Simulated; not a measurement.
# HfO2 (P2_1/c):H_i (bond centre, by O), thermodynamic levels from a 24-atom cell, part 2 of 2

Charge states of H_i (bond centre, by O) in HfO2 (P2_1/c), set against the band edges. Model: a cell of 24 host atoms with 1 H put in.

Place-levels on PBEsol runs: charge-transition levels and formation energies with image-charge correction and potential alignment at the atomic sites; PAW set soft_1.

So far. Step 5 (Placing the levels, PBEsol, k-mesh 1x1x1 Gamma): Under PBEsol the gap is 4.07 eV, (+1/0) 4.44 (outside the gap) (with band filling), (0/−1) 1.55 (with band filling) eV; the steps are inverted, so the lowest state changes at (+1/−1) 2.99 eV.

**7. Placing the levels, PBEsol, k-mesh 1x1x1 zone corner**

The energy is taken again at a 1×1×1 shifted mesh, on the same structure.

Input file qm1.s2/input.yaml:

```yaml
crystal:
  checkpoint: "../qm1.relax.run"
  host: checkpoint
total_charge: -1
basis:
  ecutwfc: 420
  xc_grid: 2
hamiltonian:
  xc: pbesol
  pseudopotentials: { kind: paw, paw: { folder: soft_1 }, xc_functional: pbe }
kpoints:
  mp_grid: { grid: [1, 1, 1], shift: [0.5, 0.5, 0.5] }
scf:
  occupations: { method: fermi_dirac, width: 0.01 }
  max_iter: 100
output:
  forces: true
  eigenvalues: true
  charged_corrections:
    epsilon: [[5.04, 0.0, 0.14], [0.0, 5.07, 0.0], [0.14, 0.0, 4.75]]
    static_epsilon: [[20.65, 0.0, 1.35], [0.0, 18.84, 0.0], [1.35, 0.0, 15.26]]
    defect_position: [0.959264, 0.197493, 0.44044]
checkpoint:
  read: "../qm1.relax.run"
  write: "../qm1.s2.run"
  compress: false
  write_wavefunctions: false
  write_every: 100000
```

The job ended after 1.8 s (4 threads of Arm Neoverse V2, shared host; peak memory 0.62 GiB; 5.4 s of CPU time).

Input file levels.s2.yaml:

```yaml
host:
  run: host.s2.run
  levels_from: { run: edges.s2.run }
states: [qm1.s2.run, q0_M1.s2.run, qp1.s2.run]
geometry_from:
  qm1.s2.run: qm1.relax.run
  q0_M1.s2.run: q0_M1.relax.run
  qp1.s2.run: qp1.relax.run
  host.s2.run: host.relax.run
chemical_potentials:
  H:
    energy: -15.609228
    dataset: "<sha256 of the dataset>"
```

Run with:

```sh
> dft place-levels levels.s2.yaml -- --threads 4 --pin off --max-ram 15073MiB
```

Wall time 0.15 s (4 threads).

Under PBEsol the gap is 4.07 eV, (+1/0) 4.04, (0/−1) 2.12 eV; the steps are inverted, so the lowest state changes at (+1/−1) 3.08 eV; the stage before (PBEsol, at other k-points) gave a gap of 4.07 eV and levels within 0.28 eV of these.

**8. Placing the levels, PBEsol, k-mesh 2x2x2 Gamma**

The energy is taken again at a 2×2×2 Γ-centred mesh, on the same structure.

qm1.s3/input.yaml, as its differences from qm1.s2/input.yaml of step 7:

```diff
@@ -11,3 +11,3 @@
 kpoints:
-  mp_grid: { grid: [1, 1, 1], shift: [0.5, 0.5, 0.5] }
+  mp_grid: { grid: [2, 2, 2] }
 scf:
@@ -24,3 +24,3 @@
   read: "../qm1.relax.run"
-  write: "../qm1.s2.run"
+  write: "../qm1.s3.run"
   compress: false
```

Wall time 7.8 s (4 threads); peak memory 1.4 GiB.

Input file levels.s3.yaml:

```yaml
host:
  run: host.s3.run
  levels_from: { run: edges.s3.run }
states: [qm1.s3.run, q0_M1.s3.run, qp1.s3.run]
geometry_from:
  qm1.s3.run: qm1.relax.run
  q0_M1.s3.run: q0_M1.relax.run
  qp1.s3.run: qp1.relax.run
  host.s3.run: host.relax.run
chemical_potentials:
  H:
    energy: -15.609228
    dataset: "<sha256 of the dataset>"
```

Run with:

```sh
> dft place-levels levels.s3.yaml -- --threads 4 --pin off --max-ram 15073MiB
```

It took 0.15 s on 4 threads.

Under PBEsol the gap is 4.07 eV, (+1/0) 4.22 (outside the gap), (0/−1) 1.83 eV; the steps are inverted, so the lowest state changes at (+1/−1) 3.02 eV; the stage before (PBEsol, at other k-points) gave a gap of 4.07 eV and levels within 0.29 eV of these.

**9. Levels against the band edges, PBEsol, k-mesh 3x3x3 Gamma**

The energy is taken again at a 3×3×3 Γ-centred mesh, on the same structure.

qm1.s4/input.yaml, as its differences from qm1.s3/input.yaml of step 8:

```diff
@@ -11,3 +11,3 @@
 kpoints:
-  mp_grid: { grid: [2, 2, 2] }
+  mp_grid: { grid: [3, 3, 3] }
 scf:
@@ -24,3 +24,3 @@
   read: "../qm1.relax.run"
-  write: "../qm1.s3.run"
+  write: "../qm1.s4.run"
   compress: false
```

Elapsed: 31 s, on 4 threads; peak memory 1.6 GiB; 2 min of CPU time.

Input file levels.s4.yaml:

```yaml
host:
  run: host.s4.run
  levels_from: { run: edges.s4.run }
states: [qm1.s4.run, q0_M1.s4.run, qp1.s4.run]
geometry_from:
  qm1.s4.run: qm1.relax.run
  q0_M1.s4.run: q0_M1.relax.run
  qp1.s4.run: qp1.relax.run
  host.s4.run: host.relax.run
chemical_potentials:
  H:
    energy: -15.609228
    dataset: "<sha256 of the dataset>"
```

Run with:

```sh
> dft place-levels levels.s4.yaml -- --threads 4 --pin off --max-ram 15073MiB
```

Run time: 0.17 s. Hardware: 4 threads.

Under PBEsol the gap is 4.07 eV, (+1/0) 4.21 (outside the gap), (0/−1) 1.84 eV; the steps are inverted, so the lowest state changes at (+1/−1) 3.03 eV; the stage before (PBEsol, at other k-points) gave a gap of 4.07 eV and levels within 0.01 eV of these.

**10. The ladder**

Levels between neighbouring charges, in eV above each run's own valence top:

```tsv
	gap (eV)	(+1/0)	(0/−1)	CPU time a state at this stage (restarts are quicker than cold starts)
PBEsol, 2×2×2 shifted mesh	4.07	4.21	1.83	61 s
k-mesh 1x1x1 Gamma	4.07	4.44	1.55	8.7 s
k-mesh 1x1x1 quarter point	4.07	4.25	1.85	6.9 s
k-mesh 1x1x1 zone corner	4.07	4.04	2.12	8 s
k-mesh 2x2x2 Gamma	4.07	4.22	1.83	42 s
k-mesh 3x3x3 Gamma	4.07	4.21	1.84	3 min
```

Cost of the single points in the series (mean over the states), on Arm Neoverse V2, shared host:

```tsv
setting	threads	wall time	peak memory (GiB)	SCF cycles	plane waves
k-mesh 1x1x1 Gamma	4	2.6 s	0.66	9	5373
k-mesh 1x1x1 quarter point	4	2.1 s	0.82	2	5373
k-mesh 1x1x1 zone corner	4	2.4 s	0.77	8	5373
k-mesh 2x2x2 Gamma	4	11 s	1.6	8	5373
k-mesh 3x3x3 Gamma	4	46 s	1.9	9	5373
```

**11. Summary of results**

| Property | Result |
| --- | --- |
| gap of the host | 4.07 eV (PBEsol) |
| level (plus 1/0) | 4.21 eV above the valence top, past the conduction bottom, not a change between lowest states |
| level (0/minus 1) | 1.83 eV above the valence top, not a change between lowest states |
| level (plus 1/minus 1) | 3.02 eV above the valence top |
| lowest of the charges placed, just above the valence top (0.02 eV) | +1 |
| lowest of the charges placed, just below the conduction bottom (0.02 eV) | −1 |
| lowest formation energy at mid-gap of the charges run, Hf-rich | 0.20 eV |
| lowest formation energy at mid-gap of the charges run, O-rich | 0.20 eV |

In words: Of the charges placed (−1, 0 and +1), the lowest changes at 3.02 eV (+1/−1) above the valence top, in a gap of 4.07 eV. (+1/−1) passes over charge 0, which lies 1.19 eV above the two there; a lower structure or spin state of it, if missed, would change that. Charges above +1 and below −1 were not placed, so these runs say nothing of levels that involve them. States placed: +1 at 0 μB; 0 at 1 μB; −1 at 0 μB. Other spin states or structures, where not listed, weren't placed. Against the last setting (k-mesh 3x3x3 Gamma) the levels differ by up to 0.29 eV at k-mesh 1x1x1 Gamma, 0.04 eV at k-mesh 1x1x1 quarter point, 0.29 eV at k-mesh 1x1x1 zone corner, 0.01 eV at k-mesh 2x2x2 Gamma; coarse members of the series are not the defect's levels. At charge −1, 0 and +1 the atom put in ends up to 2.1 Å from its starting place, so the name tells the start alone and the levels can join different sites. H is taken at its element; compounds, which aren't counted here, bound the chemical potentials and would shift these formation energies. Going from one point at (¼, ¼, ¼) to a 2×2×2 shifted mesh moves the levels that carry no band-filling term by up to 0.04 eV and formation energies against the elements by up to 0.05 eV. The program doubts the alignment of potentials for at least one state, a sign that the cell is small. Limits: the images are only 6.7 Å apart; PBEsol makes the gap too small and tends to spread out bound carriers; where a gas molecule sets a chemical potential or the host's formation energy, its binding is uncorrected; spin–orbit coupling, which can matter with heavy atoms, is left out; force components of up to 0.37 eV/Å remain in a run at the final settings.

[Logs are printed without paths, hosts, clocks, repeated set-up lines and the standing remarks that a program may print on its own settings, such as how far it seeks lower states.]

[Hosts, paths, dates, database ids (printed as entryN), source tags and the programs' standing remarks are cut or masked in the printed files.]

[Where a table of states has a column of steps, it counts the stored structures, which are thinned; the runs took as many ionic steps or more.]

[A defect's name tells the site on which it was built; relaxed atoms can leave that site.]

[For some hosts the program warned that the k-mesh of the response run may be too coarse for force constants and the static dielectric constant; such warnings are not shown here.]
